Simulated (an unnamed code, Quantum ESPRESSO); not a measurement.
# CsCdF3 (Pm-3m): modes at Γ and the response to a field, part 2 of 3

Which modes does CsCdF3 (Pm-3m) have at the zone centre?

Quantum ESPRESSO 7.5; DFT LDA, scalar-relativistic, plane waves, PseudoDojo norm-conserving pseudopotentials.

So far. Step 2 (A probe with smearing): A gap of 3.1 eV opens on this mesh, so the crystal is taken as an insulator; the start stands at -4.8 GPa. Step 4 (Ground state): The cell stands at -0.14 GPa, close enough for phonons. The relaxed cell has a = 4.378 Å (conventional setting).

**5. Linear response at Γ**

At q = 0 one unit cell holds all displacements; symmetry groups them into irreducible representations that are solved one by one. The response to a field gives ε∞ and the Born charges, which polar modes need.

Contents of ph.in:

```
phonons
&inputph
   prefix = 'x'
   outdir = './tmp'
   fildyn = 'g.dyn'
   tr2_ph = 1.0d-18
   epsil = .true.
/
0.000000000 0.000000000 0.000000000
```

Command:

```
OMP_NUM_THREADS=1 mpirun -n 4 ph.x -nk 4 -in ph.in > ph.out
```

Output:

```text
[banners, grids, parts of the stress and lines that vanish by symmetry left out]
[banner, memory and clock lines left out]
Program PHONON v.7.5

     ./tmp/x.save/

     IMPORTANT: XC functional enforced from input :
     Exchange-correlation= PW
                           (   1   4   0   0   0   0   0)
     Any further DFT definition will be discarded
     Please, verify this is what you really want

     G-vector sticks info

     Reading collected, re-writing distributed wavefunctions in ./tmp/

     Number and degeneracy of irreps per q-point
       N         xq(1)         xq(2)         xq(3)   N irreps
       1   0.000000000   0.000000000   0.000000000       5
        3   3   3   3   3

     Calculation of q =    0.0000000   0.0000000   0.0000000

     phonons

     bravais-lattice index     =            1
     lattice parameter (alat)  =       8.2732  a.u.
     unit-cell volume          =     566.2684 (a.u.)^3
     number of atoms/cell      =            5
     number of atomic types    =            3
     kinetic-energy cut-off    =      94.0000  Ry
     charge density cut-off    =     376.0000  Ry
     convergence threshold     =      1.0E-18
     beta                      =       0.7000
     number of iterations used =            4
     Exchange-correlation= PW
                           (   1   4   0   0   0   0   0)

     celldm(1)=    8.27321  celldm(2)=    0.00000  celldm(3)=    0.00000
     celldm(4)=    0.00000  celldm(5)=    0.00000  celldm(6)=    0.00000

     crystal axes: (cart. coord. in units of alat)
               a(1) = (  1.0000  0.0000  0.0000 )
               a(2) = (  0.0000  1.0000  0.0000 )
               a(3) = (  0.0000  0.0000  1.0000 )

     reciprocal axes: (cart. coord. in units 2 pi/alat)
               b(1) = (  1.0000  0.0000  0.0000 )
               b(2) = (  0.0000  1.0000  0.0000 )
               b(3) = (  0.0000  0.0000  1.0000 )

     Atoms inside the unit cell:

     Cartesian axes

     site n.  atom      mass           positions (alat units)
        1  Cs    132.9055   tau(    1) = (    0.00000    0.00000    0.00000  )
        2  Cd    112.4140   tau(    2) = (    0.50000    0.50000    0.50000  )
        3  F      18.9984   tau(    3) = (    0.00000    0.50000    0.50000  )
        4  F      18.9984   tau(    4) = (    0.50000    0.00000    0.50000  )
        5  F      18.9984   tau(    5) = (    0.50000    0.50000    0.00000  )

     Computing dynamical matrix for
                    q = (   0.0000000   0.0000000   0.0000000 )

     49 Sym.Ops. (with q -> -q+G )

     G cutoff =  651.8930  (  69791 G-vectors)     FFT grid: ( 54, 54, 54)
     number of k points=    10
                       cart. coord. in units 2pi/alat
        k(    1) = (   0.0000000   0.0000000   0.0000000), wk =   0.0312500
        k(    2) = (   0.0000000   0.0000000   0.2500000), wk =   0.1875000
        k(    3) = (   0.0000000   0.0000000  -0.5000000), wk =   0.0937500
        [... further k-points left out ...]

     PseudoPot. # 1 for Cs read from file:
     ./pseudo/Cs.upf
     Pseudo is Norm-conserving + core correction, Zval =  9.0
     Using radial grid of 2328 points,  8 beta functions with:
                l(1) =   0
                l(2) =   0
                l(3) =   1
                l(4) =   1
                l(5) =   2
                l(6) =   2
                l(7) =   3
                l(8) =   3

     PseudoPot. # 2 for Cd read from file:
     ./pseudo/Cd.upf
     Pseudo is Norm-conserving + core correction, Zval = 20.0
     Using radial grid of 1336 points,  6 beta functions with:
                l(1) =   0
                l(2) =   0
                l(3) =   1
                l(4) =   1
                l(5) =   2
                l(6) =   2

     PseudoPot. # 3 for F  read from file:
     ./pseudo/F.upf
     Pseudo is Norm-conserving + core correction, Zval =  7.0
     Using radial grid of  824 points,  5 beta functions with:
                l(1) =   0
                l(2) =   0
                l(3) =   1
                l(4) =   1
                l(5) =   2

     Mode symmetry, O_h (m-3m)  point group:

     Electric field:
     Dielectric constant
     Born effective charges as d Force / d E

     Atomic displacements:
     There are    5 irreducible representations

     Representation     1      3 modes -  To be done

     Representation     2      3 modes -  To be done

     Representation     3      3 modes -  To be done

     Representation     4      3 modes -  To be done

     Representation     5      3 modes -  To be done

     Alpha used in Ewald sum =   2.8000

     Electric Fields Calculation

      thresh= 1.000E-02 alpha_mix =  0.700 |ddv_scf|^2 =  3.278E-08

      thresh= 1.811E-05 alpha_mix =  0.700 |ddv_scf|^2 =  4.654E-09

      thresh= 6.822E-06 alpha_mix =  0.700 |ddv_scf|^2 =  5.647E-11

      thresh= 7.515E-07 alpha_mix =  0.700 |ddv_scf|^2 =  3.771E-12

      thresh= 1.942E-07 alpha_mix =  0.700 |ddv_scf|^2 =  1.251E-13

      thresh= 3.537E-08 alpha_mix =  0.700 |ddv_scf|^2 =  1.640E-15

      thresh= 4.049E-09 alpha_mix =  0.700 |ddv_scf|^2 =  7.611E-18

      thresh= 2.759E-10 alpha_mix =  0.700 |ddv_scf|^2 =  3.688E-19

     End of electric fields calculation

          Dielectric constant in cartesian axis

          (       2.772417391       0.000000000       0.000000000 )
          (       0.000000000       2.772417391       0.000000000 )
          (       0.000000000       0.000000000       2.772417391 )

          Effective charges (d Force / dE) in cartesian axis without acoustic sum rule applied (asr)

           atom    1  Cs    Mean Z*:        1.38070
      Ex  (        1.38070        0.00000        0.00000 )
      Ey  (        0.00000        1.38070        0.00000 )
      Ez  (        0.00000        0.00000        1.38070 )
           atom    2  Cd    Mean Z*:        2.44405
      Ex  (        2.44405        0.00000        0.00000 )
      Ey  (        0.00000        2.44405        0.00000 )
      Ez  (        0.00000        0.00000        2.44405 )
           atom    3  F     Mean Z*:       -1.27595
      Ex  (       -1.72838        0.00000        0.00000 )
      Ey  (        0.00000       -1.04974        0.00000 )
      Ez  (        0.00000        0.00000       -1.04974 )
           atom    4  F     Mean Z*:       -1.27595
      Ex  (       -1.04974        0.00000        0.00000 )
      Ey  (        0.00000       -1.72838        0.00000 )
      Ez  (        0.00000        0.00000       -1.04974 )
           atom    5  F     Mean Z*:       -1.27595
      Ex  (       -1.04974        0.00000        0.00000 )
      Ey  (        0.00000       -1.04974        0.00000 )
      Ez  (        0.00000        0.00000       -1.72838 )

          Effective charges Sum: Mean:       -0.00310
             -0.00310        0.00000        0.00000
              0.00000       -0.00310        0.00000
              0.00000        0.00000       -0.00310

          Effective charges (d Force / dE) in cartesian axis with asr applied:
           atom    1  Cs    Mean Z*:        1.38132
      E*x (        1.38132        0.00000        0.00000 )
      E*y (        0.00000        1.38132        0.00000 )
      E*z (        0.00000        0.00000        1.38132 )
           atom    2  Cd    Mean Z*:        2.44467
      E*x (        2.44467        0.00000        0.00000 )
      E*y (        0.00000        2.44467        0.00000 )
      E*z (        0.00000        0.00000        2.44467 )
           atom    3  F     Mean Z*:       -1.27533
      E*x (       -1.72776        0.00000        0.00000 )
      E*y (        0.00000       -1.04912        0.00000 )
      E*z (        0.00000        0.00000       -1.04912 )
           atom    4  F     Mean Z*:       -1.27533
      E*x (       -1.04912        0.00000        0.00000 )
      E*y (        0.00000       -1.72776        0.00000 )
      E*z (        0.00000        0.00000       -1.04912 )
           atom    5  F     Mean Z*:       -1.27533
      E*x (       -1.04912        0.00000        0.00000 )
      E*y (        0.00000       -1.04912        0.00000 )
      E*z (        0.00000        0.00000       -1.72776 )

     Representation #   1 modes #   1   2   3

     Self-consistent Calculation

      thresh= 1.000E-02 alpha_mix =  0.700 |ddv_scf|^2 =  3.650E-07

      thresh= 6.041E-05 alpha_mix =  0.700 |ddv_scf|^2 =  5.214E-08

      thresh= 2.283E-05 alpha_mix =  0.700 |ddv_scf|^2 =  8.314E-10

      thresh= 2.883E-06 alpha_mix =  0.700 |ddv_scf|^2 =  4.498E-12

      thresh= 2.121E-07 alpha_mix =  0.700 |ddv_scf|^2 =  1.613E-13

      thresh= 4.016E-08 alpha_mix =  0.700 |ddv_scf|^2 =  3.641E-15

[...]
End of self-consistent calculation

     Convergence has been achieved

     Representation #   2 modes #   4   5   6

     Self-consistent Calculation

[...]
End of self-consistent calculation

     Convergence has been achieved

     Representation #   3 modes #   7   8   9

     Self-consistent Calculation

[...]
End of self-consistent calculation

     Convergence has been achieved

     Representation #   4 modes #  10  11  12

     Self-consistent Calculation

[...]
End of self-consistent calculation

     Convergence has been achieved

     Representation #   5 modes #  13  14  15

     Self-consistent Calculation

      thresh= 1.000E-02 alpha_mix =  0.700 |ddv_scf|^2 =  1.756E-07

      thresh= 4.190E-05 alpha_mix =  0.700 |ddv_scf|^2 =  4.370E-10

      thresh= 2.090E-06 alpha_mix =  0.700 |ddv_scf|^2 =  5.869E-12

      thresh= 2.423E-07 alpha_mix =  0.700 |ddv_scf|^2 =  1.406E-13

      thresh= 3.749E-08 alpha_mix =  0.700 |ddv_scf|^2 =  2.811E-16

      thresh= 1.677E-09 alpha_mix =  0.700 |ddv_scf|^2 =  1.491E-18

      thresh= 1.221E-10 alpha_mix =  0.700 |ddv_scf|^2 =  6.871E-20

     End of self-consistent calculation

     Convergence has been achieved

     Number of q in the star =    1
     List of q in the star:
          1   0.000000000   0.000000000   0.000000000

          Dielectric constant in cartesian axis

          (       2.772417391       0.000000000       0.000000000 )
          (       0.000000000       2.772417391       0.000000000 )
          (       0.000000000       0.000000000       2.772417391 )

          Effective charges (d Force / dE) in cartesian axis without acoustic sum rule applied (asr)

           atom    1  Cs    Mean Z*:        1.38070
      Ex  (        1.38070        0.00000        0.00000 )
      Ey  (        0.00000        1.38070        0.00000 )
      Ez  (        0.00000        0.00000        1.38070 )
           atom    2  Cd    Mean Z*:        2.44405
      Ex  (        2.44405        0.00000        0.00000 )
      Ey  (        0.00000        2.44405        0.00000 )
      Ez  (        0.00000        0.00000        2.44405 )
           atom    3  F     Mean Z*:       -1.27595
      Ex  (       -1.72838        0.00000        0.00000 )
      Ey  (        0.00000       -1.04974        0.00000 )
      Ez  (        0.00000        0.00000       -1.04974 )
           atom    4  F     Mean Z*:       -1.27595
      Ex  (       -1.04974        0.00000        0.00000 )
      Ey  (        0.00000       -1.72838        0.00000 )
      Ez  (        0.00000        0.00000       -1.04974 )
           atom    5  F     Mean Z*:       -1.27595
      Ex  (       -1.04974        0.00000        0.00000 )
      Ey  (        0.00000       -1.04974        0.00000 )
      Ez  (        0.00000        0.00000       -1.72838 )

          Effective charges Sum: Mean:       -0.00310
             -0.00310        0.00000        0.00000
              0.00000       -0.00310        0.00000
              0.00000        0.00000       -0.00310

          Effective charges (d Force / dE) in cartesian axis with asr applied:
           atom    1  Cs    Mean Z*:        1.38132
      E*x (        1.38132        0.00000        0.00000 )
      E*y (        0.00000        1.38132        0.00000 )
      E*z (        0.00000        0.00000        1.38132 )
           atom    2  Cd    Mean Z*:        2.44467
      E*x (        2.44467        0.00000        0.00000 )
      E*y (        0.00000        2.44467        0.00000 )
      E*z (        0.00000        0.00000        2.44467 )
           atom    3  F     Mean Z*:       -1.27533
      E*x (       -1.72776        0.00000        0.00000 )
      E*y (        0.00000       -1.04912        0.00000 )
      E*z (        0.00000        0.00000       -1.04912 )
           atom    4  F     Mean Z*:       -1.27533
      E*x (       -1.04912        0.00000        0.00000 )
      E*y (        0.00000       -1.72776        0.00000 )
      E*z (        0.00000        0.00000       -1.04912 )
           atom    5  F     Mean Z*:       -1.27533
      E*x (       -1.04912        0.00000        0.00000 )
      E*y (        0.00000       -1.04912        0.00000 )
      E*z (        0.00000        0.00000       -1.72776 )

     Diagonalizing the dynamical matrix

     q = (    0.000000000   0.000000000   0.000000000 )

 **************************************************************************
     freq (    1) =      -0.055598 [THz] =      -1.854556 [cm-1]
     freq (    2) =      -0.055598 [THz] =      -1.854556 [cm-1]
     freq (    3) =      -0.055598 [THz] =      -1.854556 [cm-1]
     freq (    4) =       2.497371 [THz] =      83.303325 [cm-1]
     freq (    5) =       2.497371 [THz] =      83.303325 [cm-1]
     freq (    6) =       2.497371 [THz] =      83.303325 [cm-1]
     freq (    7) =       3.438989 [THz] =     114.712342 [cm-1]
     freq (    8) =       3.438989 [THz] =     114.712342 [cm-1]
     freq (    9) =       3.438989 [THz] =     114.712342 [cm-1]
     freq (   10) =       4.040013 [THz] =     134.760331 [cm-1]
     freq (   11) =       4.040013 [THz] =     134.760331 [cm-1]
     freq (   12) =       4.040013 [THz] =     134.760331 [cm-1]
     freq (   13) =      12.358447 [THz] =     412.233422 [cm-1]
     freq (   14) =      12.358447 [THz] =     412.233422 [cm-1]
     freq (   15) =      12.358447 [THz] =     412.233422 [cm-1]
 **************************************************************************

     Mode symmetry, O_h (m-3m)  point group:

     freq (   1-   3) =         -1.9  [cm-1]   --> T_1u G_15  G_4- I
     freq (   4-   6) =         83.3  [cm-1]   --> T_1u G_15  G_4- I
     freq (   7-   9) =        114.7  [cm-1]   --> T_2u G_25  G_5-
     freq (  10-  12) =        134.8  [cm-1]   --> T_1u G_15  G_4- I
     freq (  13-  15) =        412.2  [cm-1]   --> T_1u G_15  G_4- I
```

Read from the output:

```yaml
miss_of_the_charge_sum_rule: 0.003110 e
largest_acoustic_frequency_at_the_zone_centre_before_the_sum_rule: -1.85 cm⁻¹
highest_optical_zone_centre_mode_no_lo_to_term: 412.2 cm⁻¹
lowest_optical_zone_centre_mode: 83.3 cm⁻¹
mean_high_frequency_dielectric_constant: 2.772
largest_born_charge_in_size_third_of_the_trace: 2.444 e
```

Born charge (rows field, columns displacement), before the sum rule (e), principal values of the symmetric part by kind of site:

| atom | atoms with these values | low | middle | high | mean |
| --- | --- | --- | --- | --- | --- |
| Cs1 | 1 | 1.38 | 1.38 | 1.38 | 1.38 |
| Cd2 | 1 | 2.44 | 2.44 | 2.44 | 2.44 |
| F3 | 3 | -1.73 | -1.05 | -1.05 | -1.28 |

In full for F3:

```
-1.73  0.00  0.00
 0.00 -1.05  0.00
 0.00  0.00 -1.05
```

High-frequency dielectric tensor:

```
2.77 0.00 0.00
0.00 2.77 0.00
0.00 0.00 2.77
```

The acoustic modes at Γ come out as far as 1.9 cm⁻¹ from zero, where they should vanish, a small numerical error; the Born charges miss their sum rule by 0.0031 e, which is good.

**6. Zone-centre analysis**

A rigid shift of the crystal must cost nothing, but grids and finite bases break this; the acoustic sum rule is imposed before the matrix is diagonalised again. With Born charges the intensities follow, and the static dielectric tensor.

Contents of dynmat.in:

```
&input
   fildyn = 'g.dyn'
   asr = 'simple'
   fileig = 'dynmat.eig'
   lperm = .true.
/
```

Command:

```
dynmat.x -in dynmat.in > dynmat.out
```

Output:

```text
[banner, memory and clock lines left out]
Program DYNMAT v.7.5

     Reading Dynamical Matrix from file g.dyn
     ...Force constants read
     ...epsilon and Z* read
     A direction for q was not specified:TO-LO splitting will be absent

     Polarizability (A^3 units)
     multiply by 0.628612 for Clausius-Mossotti correction
        11.835372    0.000000    0.000000
         0.000000   11.835372    0.000000
         0.000000    0.000000   11.835372

     IR activities are in (D/A)^2/amu units

# mode   [cm-1]    [THz]      IR
    1     -0.00   -0.0000    0.0000
    2      0.00    0.0000    0.0000
    3      0.00    0.0000    0.0000
    4     83.32    2.4980    0.1810
    5     83.32    2.4980    0.1810
    6     83.32    2.4980    0.1810
    7    114.71    3.4388    0.0000
    8    114.71    3.4388    0.0000
    9    114.71    3.4388    0.0000
   10    134.76    4.0399    3.9285
   11    134.76    4.0399    3.9285
   12    134.76    4.0399    3.9285
   13    412.26   12.3593    3.7465
   14    412.26   12.3593    3.7465
   15    412.26   12.3593    3.7465

Electronic dielectric permittivity tensor (relative, adimensional)
         2.772417    0.000000    0.000000
         0.000000    2.772417    0.000000
         0.000000    0.000000    2.772417

 ... with zone-center polar mode contributions
         9.493898    0.000000   -0.000000
         0.000000    9.493898    0.000000
        -0.000000    0.000000    9.493898

[end of the log left out, with the tail of the file of modes that dynmat.x writes under the same name]
```

Numbers from this step:

```yaml
highest_optical_zone_centre_mode_no_lo_to_term: 412.3 cm⁻¹
lowest_optical_zone_centre_mode: 83.32 cm⁻¹
mean_static_dielectric_constant: 9.494
```

Unit eigenvectors of the mass-weighted matrix after the sum rule; no LO-TO term. Modes at Γ, with each element's share of the kinetic energy:

| mode | frequency (cm⁻¹) | symmetry | Cs % | Cd % | F % |
| --- | --- | --- | --- | --- | --- |
| 1 | 0.0 | acoustic | 44 | 37 | 19 |
| 2 | 0.0 | acoustic | 44 | 37 | 19 |
| 3 | 0.0 | acoustic | 44 | 37 | 19 |
| 4 | 83.3 | T1u | 54 | 38 | 8 |
| 5 | 83.3 | T1u | 54 | 38 | 8 |
| 6 | 83.3 | T1u | 54 | 38 | 8 |
| 7 | 114.7 | T2u | 0 | 0 | 100 |
| 8 | 114.7 | T2u | 0 | 0 | 100 |
| 9 | 114.7 | T2u | 0 | 0 | 100 |
| 10 | 134.8 | T1u | 2 | 15 | 84 |
| 11 | 134.8 | T1u | 2 | 15 | 84 |
| 12 | 134.8 | T1u | 2 | 15 | 84 |
| 13 | 412.3 | T1u | 0 | 10 | 90 |
| 14 | 412.3 | T1u | 0 | 10 | 90 |
| 15 | 412.3 | T1u | 0 | 10 | 90 |

Displacements in mode 4 (83.3 cm⁻¹), the largest set to 1:
```
Cs1  0.00  0.00  1.00
Cd2  0.00  0.00 -0.91
F3   0.00  0.00 -0.39
F4   0.00  0.00 -0.39
F5   0.00  0.00 -0.82
```

Displacements in mode 12 (134.8 cm⁻¹), the largest set to 1:
```
Cs1  0.00  0.00 -0.08
Cd2 -0.01  0.01 -0.24
F3   0.00 -0.04  1.00
F4   0.06  0.00  1.00
F5   0.06 -0.04 -0.01
```

Degenerate modes summed, no LO-TO term. Lines of the infrared spectrum (strongest = 100):

| position (cm⁻¹) | lines merged | label | IR intensity, relative |
| --- | --- | --- | --- |
| 83 | 3 | T1u | 4.6 |
| 115 | 3 | T2u | 0.0 |
| 135 | 3 | T1u | 100 |
| 412 | 3 | T1u | 95 |

Static dielectric tensor (ions relaxed, fixed cell):

```
9.49 0.00 0.00
0.00 9.49 0.00
0.00 0.00 9.49
```

The rule moves no optical mode by more than 0.1 cm⁻¹.

(Continued in part 3 of 3.)

[Host names and launcher messages were left out of these logs when they were recorded.]

[Logs are printed without paths, hosts, clocks, repeated set-up lines and the standing remarks that a program may print on its own settings, such as how far it seeks lower states.]

[Hosts, paths, dates, database ids (printed as entryN), source tags and the programs' standing remarks are cut or masked in the printed files.]
